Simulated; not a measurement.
## The substitutional impurity Sb_O in CaO (Fm-3m) at charge +1

How does the lattice of CaO (Fm-3m) respond to Sb_O at charge +1, and which states lie at the filling edge? The model is a cell of 54 host atoms with 1 O taken out and 1 Sb put in.

Method: plane-wave PAW DFT, r2SCAN; relaxation and single points of a defect supercell at fixed charge in a uniform background.

## 1. The starting structure

The cell holds 54 atoms: 27 Ca, 26 O and 1 Sb. Its edges and angles: a = 10.173 Å, b = 10.173 Å, c = 10.173 Å, α = 60.0°, β = 60.0°, γ = 60.0°. It derives from CaO (space group Fm-3m). Nearest the centre at fractional (0.500, 0.500, 0.500): Sb28 at 0.00 Å, Ca51 at 2.40 Å, Ca47 at 2.40 Å, Ca35 at 2.40 Å, Ca45 at 2.40 Å, Ca29 at 2.40 Å, Ca33 at 2.40 Å, O22 at 3.39 Å. The cell carries charge +1.

The host's dielectric constants go in as inputs: 3.85 for the electrons alone, 16.67 with the ions, computed on the host (DFPT, PBEsol, on the r2SCAN cell), and a cell off the functional's own equilibrium shifts the ionic part.

The cell's shortest repeat is 10.2 Å.

Spin is on, and the cell's moment is fixed at 2 μB.

## 2. Geometry, r2SCAN

Random displacements of about 0.05 Å break the site symmetry at the start, so that the relaxation can reach a distorted minimum if there is one. Forces are taken at one point at (¼, ¼, ¼). The cell holds 1 electron fewer than the neutral one, with a uniform background that keeps it neutral on the whole. The moment is locked at 2 μB to get this spin state; other moments, where tried, are runs of their own.

qp1_M2.relax/input.yaml

```yaml
crystal:
  lattice:
    - [0.0, 7.19307716, 7.19307716]
    - [7.19307716, 0.0, 7.19307716]
    - [7.19307716, 7.19307716, 0.0]
  atoms:
    - { symbol: Ca, position: [0.0, 0.0, 0.0] }
    - { symbol: O, position: [0.16666667, 0.16666667, 0.16666667] }
    - { symbol: Ca, position: [0.0, 0.0, 0.33333333] }
    - { symbol: O, position: [0.16666667, 0.16666667, 0.5] }
    - { symbol: Ca, position: [0.0, 0.0, 0.66666667] }
    - { symbol: O, position: [0.16666667, 0.16666667, 0.83333333] }
    - { symbol: Ca, position: [0.0, 0.33333333, 0.0] }
    - { symbol: O, position: [0.16666667, 0.5, 0.16666667] }
    - { symbol: Ca, position: [0.0, 0.33333333, 0.33333333] }
    - { symbol: O, position: [0.16666667, 0.5, 0.5] }
    - { symbol: Ca, position: [0.0, 0.33333333, 0.66666667] }
    - { symbol: O, position: [0.16666667, 0.5, 0.83333333] }
    - { symbol: Ca, position: [0.0, 0.66666667, 0.0] }
    - { symbol: O, position: [0.16666667, 0.83333333, 0.16666667] }
    - { symbol: Ca, position: [0.0, 0.66666667, 0.33333333] }
    - { symbol: O, position: [0.16666667, 0.83333333, 0.5] }
    - { symbol: Ca, position: [0.0, 0.66666667, 0.66666667] }
    - { symbol: O, position: [0.16666667, 0.83333333, 0.83333333] }
    - { symbol: Ca, position: [0.33333333, 0.0, 0.0] }
    - { symbol: O, position: [0.5, 0.16666667, 0.16666667] }
    - { symbol: Ca, position: [0.33333333, 0.0, 0.33333333] }
    - { symbol: O, position: [0.5, 0.16666667, 0.5] }
    - { symbol: Ca, position: [0.33333333, 0.0, 0.66666667] }
    - { symbol: O, position: [0.5, 0.16666667, 0.83333333] }
    - { symbol: Ca, position: [0.33333333, 0.33333333, 0.0] }
    - { symbol: O, position: [0.5, 0.5, 0.16666667] }
    - { symbol: Ca, position: [0.33333333, 0.33333333, 0.33333333] }
    - { symbol: Sb, position: [0.5, 0.5, 0.5] }
    - { symbol: Ca, position: [0.33333333, 0.33333333, 0.66666667] }
    - { symbol: O, position: [0.5, 0.5, 0.83333333] }
    - { symbol: Ca, position: [0.33333333, 0.66666667, 0.0] }
    - { symbol: O, position: [0.5, 0.83333333, 0.16666667] }
    - { symbol: Ca, position: [0.33333333, 0.66666667, 0.33333333] }
    - { symbol: O, position: [0.5, 0.83333333, 0.5] }
    - { symbol: Ca, position: [0.33333333, 0.66666667, 0.66666667] }
    - { symbol: O, position: [0.5, 0.83333333, 0.83333333] }
    - { symbol: Ca, position: [0.66666667, 0.0, 0.0] }
    - { symbol: O, position: [0.83333333, 0.16666667, 0.16666667] }
    - { symbol: Ca, position: [0.66666667, 0.0, 0.33333333] }
    - { symbol: O, position: [0.83333333, 0.16666667, 0.5] }
    - { symbol: Ca, position: [0.66666667, 0.0, 0.66666667] }
    - { symbol: O, position: [0.83333333, 0.16666667, 0.83333333] }
    - { symbol: Ca, position: [0.66666667, 0.33333333, 0.0] }
    - { symbol: O, position: [0.83333333, 0.5, 0.16666667] }
    - { symbol: Ca, position: [0.66666667, 0.33333333, 0.33333333] }
    - { symbol: O, position: [0.83333333, 0.5, 0.5] }
    - { symbol: Ca, position: [0.66666667, 0.33333333, 0.66666667] }
    - { symbol: O, position: [0.83333333, 0.5, 0.83333333] }
    - { symbol: Ca, position: [0.66666667, 0.66666667, 0.0] }
    - { symbol: O, position: [0.83333333, 0.83333333, 0.16666667] }
    - { symbol: Ca, position: [0.66666667, 0.66666667, 0.33333333] }
    - { symbol: O, position: [0.83333333, 0.83333333, 0.5] }
    - { symbol: Ca, position: [0.66666667, 0.66666667, 0.66666667] }
    - { symbol: O, position: [0.83333333, 0.83333333, 0.83333333] }
  host:
    repeats: [3, 3, 3]
    atoms:
      - { symbol: Ca, position: [0.0, 0.0, 0.0] }
      - { symbol: O, position: [0.5, 0.5, 0.5] }
total_charge: 1
basis:
  ecutwfc: 500
  xc_grid: 2
hamiltonian:
  xc: r2scan
  pseudopotentials: { kind: paw, paw: { folder: soft_1 } }
kpoints:
  mp_grid: { grid: [1, 1, 1], shift: [0.25, 0.25, 0.25] }
magnetization:
  spin_polarized: true
  initial_magnetization: 2
  spin_locking: { lock_magnetization: hard }
scf:
  occupations: { method: fixed }
  max_iter: 60
output:
  forces: true
  charged_corrections:
    epsilon: 3.85
    static_epsilon: 16.67
    defect_position: [0.5, 0.5, 0.5]
relax:
  f_tol: 0.02
  max_steps: 80
  random_displacement: { amplitude: 0.05, seed: 3753 }
checkpoint:
  write: "../qp1_M2.relax.run"
  compress: false
  write_wavefunctions: true
  write_every: 100000
```

Run with:

```
dft run input.yaml --threads 4 --pin off --max-ram 15073MiB --backend cpu --events-out ev --progress --plain --runs-dir out
```

Numbers of over 12 decimals in the logs are rounded to 6 here.

The program printed:

```text
[... repeated set-up lines and file paths are left out, and long positions are rounded to six places ...]
Warning: This run holds its total moment fixed (magnetization.spin_locking.lock_magnetization: hard) and mixes its density by anderson or broyden (scf.mixing.algorithm, typed or taken by auto). [...]
Engine: dft, aarch64-unknown-linux-gnu
Pseudopotentials: kind: paw
Pseudopotential: Ca, paw, valence charge 10, recommended cutoff 500 eV (meta_gga), soft_1/Ca.paw
Pseudopotential: O, paw, valence charge 6, recommended cutoff 500 eV (meta_gga), soft_1/O.paw
Pseudopotential: Sb, paw, valence charge 15, recommended cutoff 500 eV (meta_gga), soft_1/Sb.paw
Functional definition: r2SCAN
  parameter k0 = 0.174
  parameter k1 = 0.065
  parameter a1 = 4.9479
  exchange = r2scan_x(k0 = k0, k1 = k1, a1 = a1)
  correlation = r2scan_c
Crystal: 54 atoms, lattice volume = 744.345 Å³
Basis set: ecut = 500 eV, 18883 PW (Γ), exchange–correlation on 150×150×150 points (8 copies of the dense FFT grid, shifted against one another)
Bands: 275, of which v1, the nominal top of the filled ones, is band 220 counted from 1 (219 counted from 0)
Symmetry: 1 space group operations
k-points: 1
Non-local potential: Ca, projectors of the file, l = 0: 3, l = 1: 2, l = 2: 2
Non-local potential: O, projectors of the file, l = 0: 2, l = 1: 2, l = 2: 1
Non-local potential: Sb, projectors of the file, l = 0: 2, l = 1: 2, l = 2: 2, l = 3: 1
PAW form: soft (Blöchl's): semilocal exchange-correlation on the pseudo side does not see the compensation charge
PAW frozen core: Ca, regenerated for the run's functional (the file was generated under x = pbe(κ = 0.804, μ = 0.219515), c = pbe(β = 0.066725))
PAW frozen core: O, regenerated for the run's functional (the file was generated under x = pbe(κ = 0.804, μ = 0.219515), c = pbe(β = 0.066725))
PAW frozen core: Sb, regenerated for the run's functional (the file was generated under x = pbe(κ = 0.804, μ = 0.219515), c = pbe(β = 0.066725))
PAW one-centre angular grid: Ca, 302 points (default); XC on 160 Gauss nodes
PAW one-centre angular grid: O, 302 points (default); XC on 160 Gauss nodes
PAW one-centre angular grid: Sb, 590 points (default); XC on 160 Gauss nodes
Initial density: superposition of atomic densities (chi_scale 0.1, normalization cell, long waves kept (reshape's long-wave potential 0.30 eV rms))
Starting moments: Σ|m| = 2 μB on 54 of 54 sites
Initial wavefunctions: pseudopotential atomic-orbital guess
Functional: x = r2scan, c = r2scan; τ floored in thin density (d = 2e-4 eV/Å³)
SCF iter   1: F=—  HF=-70575.186398 eV  |F-HF|=—  |Δ(HF+E_count)|=         —  Δρ=5.12e-2 (↑4.58e-2 ↓5.12e-2)  dr2=8.35e1  dr2_τ=4.23e-1  dr2_m=1.59e-1  M=2.000 μB ∫|m|=2.073 μB  β_m=1.20  ethr=3.10e-3  ⟨swp⟩=7.0  Hψ=2546  notcnv=0  defer=102
preconditioner: auto → Resta (q_TF=auto, 2.499 Å⁻¹)  ε∞=3.1  [insulator: Δε(μ)=0.180 eV  Ē_g=18.025 eV  n_scr=180 (ndim 8)  ℏωp=26.4 eV  f_vac=0.000  ε∞_Penn≈3.1]
spin=Collinear: Resta preconditioning applied to the charge; magnetization (m = ρ↑ − ρ↓) channel mixes plain (no charge-response kernel on spin).
SCF iter   2: F=—  HF=-70564.073104 eV  |F-HF|=—  |Δ(HF+E_count)|=    1.11e1  Δρ=2.02e-2 (↑1.98e-2 ↓2.02e-2)  dr2=1.32e1  dr2_τ=2.97e-1  dr2_m=1.99e-1  M=2.000 μB ∫|m|=2.358 μB  β_m=1.20  ethr=3.10e-3  ⟨swp⟩=3.5  Hψ=992  notcnv=0  defer=105  κ⁻¹=1.0e0(r=1)
SCF iter   3: F=—  HF=-70563.957471 eV  |F-HF|=—  |Δ(HF+E_count)|=   1.16e-1  Δρ=1.33e-2 (↑1.27e-2 ↓1.33e-2)  dr2=5.56e0  dr2_τ=5.59e-2  dr2_m=3.74e-2  M=2.000 μB ∫|m|=2.357 μB  β_m=1.20  ethr=3.00e-3  ⟨swp⟩=2.5  Hψ=680  notcnv=0  defer=102  κ⁻¹=4.8e-2(r=2)
SCF iter   4: F=—  HF=-70564.865029 eV  |F-HF|=—  |Δ(HF+E_count)|=   9.08e-1  Δρ=8.04e-3 (↑8.04e-3 ↓7.81e-3)  dr2=1.91e0  dr2_τ=2.21e-2  dr2_m=1.63e-2  M=2.000 μB ∫|m|=2.238 μB  β_m=1.20  ethr=1.26e-3  ⟨swp⟩=3.0  Hψ=625  notcnv=0  defer=106  κ⁻¹=1.6e-2(r=3)
SCF iter   5: F=—  HF=-70565.329944 eV  |F-HF|=—  |Δ(HF+E_count)|=   4.65e-1  Δρ=3.96e-3 (↑3.54e-3 ↓3.96e-3)  dr2=2.62e-1  dr2_τ=6.56e-3  dr2_m=5.63e-3  M=2.000 μB ∫|m|=2.193 μB  β_m=1.20  ethr=4.35e-4  ⟨swp⟩=3.5  Hψ=966  notcnv=0  defer=106  κ⁻¹=2.9e-3(r=4)
SCF iter   6: F=—  HF=-70565.392152 eV  |F-HF|=—  |Δ(HF+E_count)|=   6.22e-2  Δρ=2.25e-3 (↑2.20e-3 ↓2.25e-3)  dr2=9.22e-2  dr2_τ=2.08e-3  dr2_m=2.82e-4  M=2.000 μB ∫|m|=2.204 μB  β_m=1.20  ethr=5.95e-5  ⟨swp⟩=3.5  Hψ=694  notcnv=0  defer=106  κ⁻¹=6.4e-4(r=5)
SCF iter   7: F=—  HF=-70565.412342 eV  |F-HF|=—  |Δ(HF+E_count)|=   2.02e-2  Δρ=9.56e-4 (↑8.78e-4 ↓9.56e-4)  dr2=1.79e-2  dr2_τ=3.88e-4  dr2_m=3.24e-4  M=2.000 μB ∫|m|=2.206 μB  β_m=1.20  ethr=2.10e-5  ⟨swp⟩=4.0  Hψ=849  notcnv=0  defer=106  κ⁻¹=1.9e-4(r=6)
SCF iter   8: F=—  HF=-70565.417091 eV  |F-HF|=—  |Δ(HF+E_count)|=   4.75e-3  Δρ=3.52e-4 (↑3.15e-4 ↓3.52e-4)  dr2=3.34e-3  dr2_τ=4.79e-5  dr2_m=4.25e-5  M=2.000 μB ∫|m|=2.198 μB  β_m=1.20  ethr=4.07e-6  ⟨swp⟩=3.0  Hψ=924  notcnv=0  defer=106  κ⁻¹=3.1e-5(r=7)
SCF iter   9: F=—  HF=-70565.419296 eV  |F-HF|=—  |Δ(HF+E_count)|=   2.20e-3  Δρ=2.26e-4 (↑1.99e-4 ↓2.26e-4)  dr2=1.27e-3  dr2_τ=1.65e-5  dr2_m=9.22e-6  M=2.000 μB ∫|m|=2.196 μB  β_m=1.20  ethr=7.58e-7  ⟨swp⟩=2.5  Hψ=1022  notcnv=0  defer=106  κ⁻¹=6.4e-6(r=8)
SCF iter  10: F=—  HF=-70565.419500 eV  |F-HF|=—  |Δ(HF+E_count)|=   2.04e-4  Δρ=1.14e-4 (↑1.14e-4 ↓1.11e-4)  dr2=3.64e-4  dr2_τ=3.96e-6  dr2_m=2.65e-6  M=2.000 μB ∫|m|=2.196 μB  β_m=1.20  ethr=2.89e-7  ⟨swp⟩=2.5  Hψ=926  notcnv=0  defer=106  κ⁻¹=1.8e-5(r=8)
SCF iter  11: F=—  HF=-70565.419518 eV  |F-HF|=—  |Δ(HF+E_count)|=   1.78e-5  Δρ=5.86e-5 (↑4.61e-5 ↓5.86e-5)  dr2=6.40e-5  dr2_τ=6.36e-7  dr2_m=6.46e-6  M=2.000 μB ∫|m|=2.196 μB  β_m=1.20  ethr=8.28e-8  ⟨swp⟩=3.0  Hψ=1002  notcnv=0  defer=106  κ⁻¹=1.2e-5(r=8)
SCF iter  12: F=—  HF=-70565.419561 eV  |F-HF|=—  |Δ(HF+E_count)|=   4.27e-5  Δρ=6.25e-5 (↑3.02e-5 ↓6.25e-5)  dr2=4.79e-5  dr2_τ=6.17e-7  dr2_m=5.72e-6  M=2.000 μB ∫|m|=2.197 μB  β_m=1.20  ethr=1.46e-8  ⟨swp⟩=3.0  Hψ=1002  notcnv=0  defer=106  κ⁻¹=7.2e-6(r=8)
SCF iter  13: F=—  HF=-70565.419587 eV  |F-HF|=—  |Δ(HF+E_count)|=   2.62e-5  Δρ=5.93e-5 (↑3.10e-5 ↓5.93e-5)  dr2=4.05e-5  dr2_τ=7.63e-7  dr2_m=4.13e-6  M=2.000 μB ∫|m|=2.197 μB  β_m=1.20  ethr=1.09e-8  ⟨swp⟩=3.0  Hψ=1028  notcnv=0  defer=106  κ⁻¹=8.7e-6(r=8)
SCF iter  14: F=—  HF=-70565.419610 eV  |F-HF|=—  |Δ(HF+E_count)|=   2.29e-5  Δρ=5.05e-5 (↑2.93e-5 ↓5.05e-5)  dr2=2.98e-5  dr2_τ=6.46e-7  dr2_m=2.61e-6  M=2.000 μB ∫|m|=2.197 μB  β_m=1.20  ethr=9.20e-9  ⟨swp⟩=3.0  Hψ=1054  notcnv=0  defer=106  κ⁻¹=9.2e-6(r=8)
[...]
SCF iter   5: F=—  HF=-70571.674863 eV  |F-HF|=—  |Δ(HF+E_count)|=   1.45e-3  Δρ=2.62e-5 (↑2.59e-5 ↓2.62e-5)  dr2=1.28e-5  dr2_τ=3.76e-7  dr2_m=4.09e-8  M=2.000 μB ∫|m|=2.200 μB  β_m=1.20  ethr=1.19e-8  ⟨swp⟩=2.0  Hψ=616  notcnv=0  defer=96  κ⁻¹=2.3e-4(r=4)
SCF iter   6: F=—  HF=-70571.674866 eV  |F-HF|=—  |Δ(HF+E_count)|=   2.36e-6  Δρ=8.39e-6 (↑7.20e-6 ↓8.39e-6)  dr2=1.72e-6  dr2_τ=2.93e-8  dr2_m=4.80e-8  M=2.000 μB ∫|m|=2.200 μB  β_m=1.20  ethr=2.90e-9  ⟨swp⟩=2.5  Hψ=831  notcnv=0  defer=96  κ⁻¹=4.6e-5(r=5)
SCF iter   7: F=—  HF=-70571.674866 eV  |F-HF|=—  |Δ(HF+E_count)|=   4.71e-7  Δρ=6.40e-6 (↑5.22e-6 ↓6.40e-6)  dr2=1.05e-6  dr2_τ=1.04e-8  dr2_m=6.22e-9  M=2.000 μB ∫|m|=2.200 μB  β_m=1.20  ethr=3.90e-10  ⟨swp⟩=2.5  Hψ=727  notcnv=0  defer=96  κ⁻¹=6.4e-6(r=6)
SCF iter   8: F=—  HF=-70571.674866 eV  |F-HF|=—  |Δ(HF+E_count)|=   6.67e-8  Δρ=2.56e-6 (↑2.56e-6 ↓2.09e-6)  dr2=2.06e-7  dr2_τ=1.04e-9  dr2_m=2.00e-9  M=2.000 μB ∫|m|=2.200 μB  β_m=1.20  ethr=2.39e-10  ⟨swp⟩=2.5  Hψ=945  notcnv=0  defer=96  κ⁻¹=2.2e-6(r=7)
SCF iter   9: F=—  HF=-70571.674866 eV  |F-HF|=—  |Δ(HF+E_count)|=   3.27e-8  Δρ=1.45e-6 (↑1.37e-6 ↓1.45e-6)  dr2=2.19e-8  dr2_τ=6.03e-10  dr2_m=3.53e-9  M=2.000 μB ∫|m|=2.200 μB  β_m=1.20  ethr=2.27e-11  ⟨swp⟩=4.0  Hψ=1600  notcnv=0  κ⁻¹=1.2e-6(r=8)
SCF iter  10: F=—  HF=-70571.674866 eV  |F-HF|=—  |Δ(HF+E_count)|=   3.53e-8  Δρ=9.00e-7 (↑4.03e-7 ↓9.00e-7)  dr2=9.95e-9  dr2_τ=1.08e-10  dr2_m=1.27e-9  M=2.000 μB ∫|m|=2.200 μB  β_m=1.20  ethr=4.97e-12  ⟨swp⟩=4.0  Hψ=1546  notcnv=0  κ⁻¹=4.6e-6(r=8)
SCF iter  11: F=-70571.674866 eV  HF=-70571.674866 eV  |F-HF|=1.48e-9  |Δ(HF+E_count)|=   7.12e-9  Δρ=7.28e-7 (↑3.78e-7 ↓7.28e-7)  dr2=6.78e-9  dr2_τ=8.74e-11  dr2_m=6.37e-10  M=2.000 μB ∫|m|=2.200 μB  ethr=2.26e-12  ⟨swp⟩=4.0  Hψ=1541  notcnv=0
SCF 8 converged in 11 iterations: F = -70571.674866 eV  dr2 = 6.78e-9
relax step   8: F+E_penalty+E_count = -70571.67486616 eV  Δ(F+E_penalty+E_count) = -9.946e-4 eV  max|allowed force component| = 1.181e-2 eV/Å  Δτ_max = 0.0044 Å  (11 SCF iters, accepted)
NSCF: frozen V_eff on 1 k-points
the band table was solved once a step of the walk had ended and its energy, with any forces and stress, was formed, with the checks that follow a solve (2479 applications of the Hamiltonian). They found nothing against the state; [...]
iter 1 solved again at ethr=1.55e-12 eV; its pass at ethr=3.10e-3 eV (dr2=6.82e-9 eV) is discarded
SCF iter   1: F=—  HF=-70571.674866 eV  |F-HF|=—  |Δ(HF+E_count)|=         —  Δρ=7.27e-7 (↑3.78e-7 ↓7.27e-7)  dr2=6.78e-9  dr2_τ=8.71e-11  dr2_m=6.36e-10  M=2.000 μB ∫|m|=2.200 μB  β_m=1.20  ethr=1.55e-12  ⟨swp⟩=2.0  Hψ=1950  notcnv=0
SCF iter   2: F=-70571.674866 eV  HF=-70571.674866 eV  |F-HF|=1.51e-9  |Δ(HF+E_count)|=   5.36e-9  Δρ=7.29e-7 (↑3.38e-7 ↓7.29e-7)  dr2=9.51e-9  dr2_τ=4.93e-11  dr2_m=4.04e-10  M=2.000 μB ∫|m|=2.200 μB  ethr=1.54e-12  ⟨swp⟩=3.5  Hψ=1375  notcnv=0
SCF 9 converged in 2 iterations: F = -70571.674866 eV  dr2 = 9.51e-9
NSCF: frozen V_eff on 1 k-points
the band table was solved once a step of the walk had ended and its energy, with any forces and stress, was formed, with the checks that follow a solve (1780 applications of the Hamiltonian). They found nothing against the state; [...]
SCF converged after 2 iterations
Stability not checked: this state was not tested for a lower state beside it, because the mixer in use, unlike msr1, does not test its closes by its own steps (another_mixer; see scf.mixing.algorithm and scf.lower_state_search)
Magnetization: 2.0000 μB (221.0000 up, 219.0000 down)
Absolute magnetization: 2.2118 μB (∫|ρ↑−ρ↓|, with the PAW one-centre terms)
Spin contamination: 0.0089 ħ² per cell (⟨S²⟩ above its minimum at these occupations)
Per-site moments (μB) at R_I (Å): [(0.00183081, 0.956909), (-0.000420548, 0.984645), (0.000291502, 0.983769), [... 51 left out ...]
Free energy (F): -70571.674866 eV
Harris-Foulkes:  -70571.674866 eV  (|F-HF|=1.51e-9)
Internal energy: -70571.674866 eV  (E = F + TS)
E sigma→0 (E₀):  -70571.674866 eV
Fermi energy:    9.246279 (↑ 8.935369, ↓ 9.246279) eV
--- Per-component energies (eV) ---
  E_band       = -3047.207470
  E_kinetic    = 11534.274844
  E_local      = -24838.160271  (includes V_loc(G=0)·N_el)
  E_nonlocal   = 4157.216597
  E_hartree    = 8368.676453
  E_xc         = -5424.294877
  E_vxc        = -7687.708576  (∫ρ·V_xc dr)
  E_paw        = -32371.108608  (= ΣΔE_a)
  E_vpaw       = -3420.685972  (= ΣTr[D̂ρ^β])
  E_aug_tail   = 0.006974  (compensation charges beyond the density's cutoff)
  E_vtau       = 470.495970  (kinetic-family band-sum trace: ∫τ·v_τ [+ j·A + Jᵃ·Aᵃ] dr)
  E_ewald      = -31992.003595
  E_core_change = -6.282382  (= ΣΔE_core)
  E_smearing   = -0.000000  (= −TS)
  E_closure    = 0.000000  (closes the sum)
  E_deformation_potential = 19.795888  (in the stress; not in F)
  Σ components = -70571.674866   (vs F -70571.674866, Δ=0.00e0)
--- Forces (eV/Å), atoms counted from 1 ---
  atom   1  Ca     0.00172195    -0.00400167    -0.00502301
  atom   2  O      0.00284928     0.00358310     0.00466431
  [... 9 atoms left out ...]
  atom  12  O      0.00234701    -0.00278356     0.00094039
  [... 15 atoms left out ...]
  atom  28  Sb    -0.00241323     0.00303334     0.00065830
  atom  29  Ca     0.00518242     0.00304266    -0.00144021
  atom  30  O     -0.00192639    -0.00518798    -0.00181972
  [... 1 atom left out ...]
  atom  32  O      0.00199391    -0.00193265    -0.00150525
  atom  33  Ca     0.00285516     0.01031702    -0.00685087
  [... 1 atom left out ...]
  atom  35  Ca     0.00453160     0.00865947     0.00172779
  [... 9 atoms left out ...]
  atom  45  Ca     0.00354935     0.00474875    -0.00204029
  [... 1 atom left out ...]
  atom  47  Ca     0.00410281     0.01211858     0.00426180
  [... 3 atoms left out ...]
  atom  51  Ca     0.01200918     0.01003198     0.00296219
  [... 3 atoms left out ...]
  max |Σ_I F_I| component: 5.24e-2 eV/Å
--- Charged-cell corrections in eV (Makov–Payne, q = +1.000 e, ε = 16.670) ---
  F (periodic)     = -70571.674866  (uncorrected; the corrections below are reported, never added to it)
  E_corr1          = +0.137647  (monopole, q²α_M/2εL)
  F Makov-Payne    = -70571.537219  (F + E_corr1; no measured alignment; for a localised charge, not one spread in a band: unchecked)
  no potential alignment in this run, which stands beside a crystal: run the host's input off dft write-host-input, and read the two finished runs by dft place-levels (neither reads a slab, a wire or a sheet, whose cell leaves a vacuum)
--- Band table (eV) ---
  k-point 0 ↑: bands = ["-31.1993", "-31.1764", "-31.1638", "-31.1633", [... 267 left out ...] "16.2268", "16.2279", "16.2316", "16.3186"]
  k-point 0 ↓: bands = ["-31.1838", "-31.1585", "-31.1415", "-31.1414", [... 267 left out ...] "16.2416", "16.2427", "16.2500", "16.3610"]
--- Relaxed structure (8 steps of the walk, 7 accepted, 0 SCFs on fresh bases) ---
  F+E_penalty+E_count = -70571.67486616 eV   max|allowed force component| = 1.181e-2 eV/Å
  atoms:
    - { symbol: Ca, position: [-0.000261, -0.000581, 0.000749] }
    - { symbol: O, position: [0.165826, 0.165450, 0.167032] }
    [... 9 atoms left out ...]
    - { symbol: O, position: [0.166038, 0.499279, 0.834594] }
    [... 15 atoms left out ...]
    - { symbol: Sb, position: [0.499552, 0.499584, 0.500786] }
    - { symbol: Ca, position: [0.311349, 0.310891, 0.685445] }
    - { symbol: O, position: [0.499803, 0.499398, 0.839909] }
    [... 1 atom left out ...]
    - { symbol: O, position: [0.499710, 0.833086, 0.167056] }
    - { symbol: Ca, position: [0.311310, 0.684288, 0.312084] }
    [... 1 atom left out ...]
    - { symbol: Ca, position: [0.314715, 0.687967, 0.689294] }
    [... 9 atoms left out ...]
    - { symbol: Ca, position: [0.684497, 0.310991, 0.312292] }
    [... 1 atom left out ...]
    - { symbol: Ca, position: [0.688089, 0.314537, 0.689239] }
    [... 3 atoms left out ...]
    - { symbol: Ca, position: [0.688274, 0.687757, 0.315769] }
    [... 3 atoms left out ...]
```

It took 7.5 min on 4 threads of Arm Neoverse V2, shared host; peak memory 3.3 GiB; 29 min of CPU time.

[end of part 1 of 2]

[Logs are printed without paths, hosts, clocks, repeated set-up lines and the standing remarks that a program may print on its own settings, such as how far it seeks lower states.]

[Hosts, paths, dates, database ids (printed as entryN), source tags and the programs' standing remarks are cut or masked in the printed files.]

[A defect's name tells the site on which it was built; relaxed atoms can leave that site.]

[For some hosts the program warned that the k-mesh of the response run may be too coarse for force constants and the static dielectric constant; such warnings are not shown here.]
